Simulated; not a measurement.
## Cost against accuracy in the optics of HfS2 (model structure)

Aim: to see which settings the spectrum of HfS2 (model structure) depends on, and what each costs. The cell was made here by substitution or stacking, whether or not such a phase is known.

Method: DFT, PBE, plane-wave PAW, default files, scalar-relativistic, independent-particle optical response without local fields.

Report form: the programs' logs are mostly left out.

## 1. The structure

The cell holds 3 atoms: 1 Hf and 2 S. Its edges and angles: a = 3.551 Å, b = 3.551 Å, c = 29.611 Å, α = 90.0°, β = 90.0°, γ = 120.0°. All Ti replaced by Hf in a single layer of TiS2. Vacuum lies along c. The height across the vacuum is the one that the program set for its solve, not the one typed.

## 2. Relaxation

Spectra hang on bond lengths, so the cell is first brought to its minimum.

This step: DFT, PBE, plane-wave PAW, default files, scalar-relativistic, relaxation.

Input file input.yaml:

```yaml
crystal:
  lattice:
    - [3.55073497, 0.0, 0.0]
    - [-1.77536749, 3.07502668, 0.0]
    - [0.0, 0.0, 18.80316428]
  atoms:
    - { symbol: Hf, position: [0.0, 0.0, 0.50009571] }
    - { symbol: S, position: [0.66666667, 0.33333333, 0.57725939] }
    - { symbol: S, position: [0.33333333, 0.66666667, 0.42274061] }
  periodic: [true, true, false]
kpoints:
  mp_grid: { grid: [9, 9, 1] }
scf:
  occupations: { method: fermi_dirac, width: 0.05 }
hamiltonian:
  xc: pbe
  pseudopotentials: { kind: paw }
output:
  forces: true
  stress: true
relax:
  f_tol: 0.02
  max_steps: 50
  cell: {}
```

Started as:

```console
$ dft run input.yaml --threads 4 --pin off --max-ram 8192MiB --backend cpu --events-out ev --progress --plain --runs-dir out
```

The job ended after 10 s (4 threads of Arm Neoverse V2, shared host; peak memory 0.58 GiB).

With the open boundary the program solves in a cell lengthened to 29.6 Å along the normal; volumes below are of that cell.

Relaxation path:

```csv
step,energy less that of the first step (eV),largest force component (eV/Å),volume (Å³)
1,0.0000,0.5179,323.31
2,-0.0691,0.2354,340.80
3,-0.0713,0.1204,344.97
4,-0.0739,0.0010,342.14
5*,-0.0745,0.0014,342.14
```

Relaxation steps marked * repeat the geometry before them on a plane-wave basis chosen anew for their cell, so energy and pressure can jump there.

The run keeps the 6 symmetry operations that it works with, so distortions that break them were not tested.

```csv
cell as run,before,after,change
a (Å),3.551,3.653,+2.9 %
b (Å),3.551,3.653,+2.9 %
```

Final coordinates:

```xyz
3
Lattice="3.6527 0.0000 0.0000 -1.8263 3.1633 0.0000 0.0000 0.0000 29.6109" Properties=species:S:1:pos:R:3
Hf    0.0000    0.0000    9.4022
S     1.8263    1.0544   10.8482
S     0.0000    2.1089    7.9562
```

The relaxation ends with a largest force component of 0.0014 eV/Å.

## 3. Spectrum

The spectrum is a sum over vertical transitions between filled and empty bands at the fixed density, so many empty bands are needed.

This step: DFT, PBE, plane-wave PAW, default files, scalar-relativistic, independent-particle optical response without local fields.

Input file input.yaml:

```yaml
crystal:
  lattice:
    - [3.6526601399, 3.0e-09, 0.0]
    - [-1.8263300725, 3.1632964711, 0.0]
    - [0.0, 0.0, 17.89]
  atoms:
    - { symbol: Hf, position: [0.0, 0.0, 0.4999979872] }
    - { symbol: S, position: [0.6666666667, 0.3333333333, 0.5808273131] }
    - { symbol: S, position: [0.3333333333, 0.6666666667, 0.4191726869] }
kpoints:
  mp_grid: { grid: [8, 8, 1] }
scf:
  occupations: { method: fixed }
hamiltonian:
  xc: pbe
  pseudopotentials: { kind: paw }
output:
  optics:
    e_range: [0, 15]
    de: 0.05
    sigma: 0.1
    nscf_kmesh: { grid: [15, 15, 1] }
    bands: { spectra_wanted_up_to: 15 }
```

Run time: 17 s. Hardware: 4 threads; peak memory 1.1 GiB; 63 s of CPU time.

This step gave:

| Item | Value |
| --- | --- |
| static polarisability along x | 4.487 Å |
| onset (0.5 % absorbance, or the direct gap if higher) | 2.072 eV |
| strongest absorbance peak | 2.567 eV |
| peak absorbance | 20.71 % |
| least direct gap on the mesh | 2.072 eV |
| bands summed | 60 |
| spectra valid up to | 20.51 eV |
| program's estimate of the k-sum error in Im epsilon | 0.07 % |
| electrons in the f-sum | 21.19 |

The absorbance of the free sheet, E ∥ x or y has structure finer than the step of the table below, so its rows give means over 0.5 eV, whole bins alone (the curve runs from 0 to 15 eV). Peaks (eV: height): 2.55: 20.6, 4.60: 7.09, 5.35: 18.5, 6.35: 18.4, 8.80: 12.0, 9.80: 11.6, 13.35: 9.43.

Absorbance of the free sheet, E ∥ x or y against photon energy; means over each step:

```csv
photon energy (eV),"absorbance of the free sheet, E ∥ x or y (%)"
1.5,0
2.0,1.65
2.5,15.4
3.0,8.50
3.5,3.86
4.0,3.13
4.5,5.29
5.0,6.44
5.5,15.6
6.0,14.8
6.5,15.1
7.0,14.3
7.5,10.4
8.0,9.79
8.5,9.33
9.0,10.4
9.5,9.46
10.0,10.8
10.5,7.27
11.0,6.42
11.5,5.85
12.0,7.27
12.5,7.04
13.0,7.27
13.5,7.88
14.0,7.12
14.5,5.27
```

## 4. Biaxial strain, x +4.0 %, y +4.0 %

Deforming the cell changes overlaps and with them gaps and oscillator strengths.

input.yaml, as its differences from that of step 3:

```diff
@@ -2,4 +2,4 @@
   lattice:
-    - [3.6526601399, 3.0e-09, 0.0]
-    - [-1.8263300725, 3.1632964711, 0.0]
+    - [3.7987665455, 3.1e-09, 0.0]
+    - [-1.8993832754, 3.2898283299, 0.0]
     - [0.0, 0.0, 17.89]
```

Wall time 18 s (4 threads); peak memory 1.2 GiB.

Read-outs, printed or worked out from the files:

```
static polarisability along x                         : 4.199 Å
onset (0.5 % absorbance, or the direct gap if higher) : 2.107 eV
strongest absorbance peak                             : 2.647 eV
peak absorbance                                       : 20.50 %
least direct gap on the mesh                          : 2.107 eV
bands summed                                          : 62
spectra valid up to                                   : 20.59 eV
program's estimate of the k-sum error in Im epsilon   : 0.06 %
electrons in the f-sum                                : 21.17
```

The atoms keep their fractional positions in the strained cell; they aren't relaxed.

The absorbance of the free sheet has structure finer than the step of the table below, so its rows give means over 0.25 eV, whole bins alone (the curve runs from 0 to 15 eV). Peaks (eV: height): base run 2.550: 20.6, 4.600: 7.09, 5.350: 18.5, 6.350: 18.4, 8.800: 12.0, 9.800: 11.6, 13.350: 9.43; biaxial strain, x +4.0 %, y +4.0 % 2.650: 20.5, 4.700: 10.8, 5.550: 17.3, 6.350: 15.6, 7.550: 10.9, 9.050: 14.1, 11.850: 9.23.

The runs together. Absorbance of the free sheet against photon energy; means over each step:

```csv
photon energy (eV),base run (%),"biaxial strain, x +4.0 %, y +4.0 % (%)"
1.75,0.00177,4.1e-4
2.00,1.02,0.734
2.25,6.81,5.04
2.50,18.0,12.5
2.75,14.0,16.2
3.00,8.24,8.98
3.25,5.38,5.70
3.50,3.76,3.97
3.75,3.00,3.36
4.00,3.08,4.24
4.25,3.67,5.66
4.50,5.84,5.99
4.75,4.69,9.16
5.00,5.65,11.7
5.25,13.9,13.2
5.50,15.9,16.2
5.75,13.5,15.6
6.00,14.9,12.8
6.25,16.8,14.0
6.50,14.9,14.4
6.75,13.4,11.4
7.00,14.8,9.20
7.25,12.9,8.28
7.50,10.2,10.2
7.75,9.23,9.25
8.00,10.4,7.81
8.25,8.91,8.01
8.50,8.79,9.21
8.75,11.3,9.83
9.00,10.2,12.7
9.25,9.20,9.04
9.50,9.18,7.14
9.75,11.0,7.67
10.00,10.7,6.83
10.25,9.40,6.59
10.50,6.92,6.06
10.75,6.76,4.72
11.00,6.49,5.26
11.25,5.74,6.42
11.50,5.75,7.00
11.75,6.78,8.42
12.00,7.16,6.76
12.25,7.94,5.83
12.50,6.79,6.62
12.75,6.39,7.59
13.00,7.24,7.94
13.25,8.60,6.69
13.50,7.92,5.86
13.75,6.84,5.40
14.00,7.42,4.66
14.25,6.09,4.70
14.50,5.20,4.95
14.75,4.95,5.22
```

The static polarisability goes from 4.49 to 4.20 Å, the least direct gap goes from 2.07 to 2.11 eV, the onset goes from 2.07 to 2.11 eV and the strongest peak goes from 2.57 to 2.65 eV, at about the same cost.

## 5. What came out

```json
{"static polarisability along x": "4.49 Å", "onset (0.5 % absorbance, or the direct gap if higher)": "2.07 eV", "strongest absorbance peak": "2.57 eV", "peak absorbance": "20.7 %"}
```

The static polarisability moves in “biaxial strain, x +4.0 %, y +4.0 %” (-6 %). Lines 0.1 eV wide carry a tail of absorption under the direct gap, past the threshold already at 1.99 eV. Excitons and phonon-assisted transitions are missing, and so are local fields; PBE gaps are as a rule too small, which pulls the onset down and the polarisability up. In the base run ε includes the program's bounded estimate of what the bands above those summed add. Spin-orbit coupling is left out although heavy atoms are present. In the base run the cell is 17.9 Å high, and the in-plane polarisability is (ε − 1) times that height over 4π; a run in another cell uses its own height.

[Logs are printed without paths, hosts, clocks, repeated set-up lines and the standing remarks that a program may print on its own settings, such as how far it seeks lower states.]

[Hosts, paths, dates, database ids (printed as entryN), source tags and the programs' standing remarks are cut or masked in the printed files.]
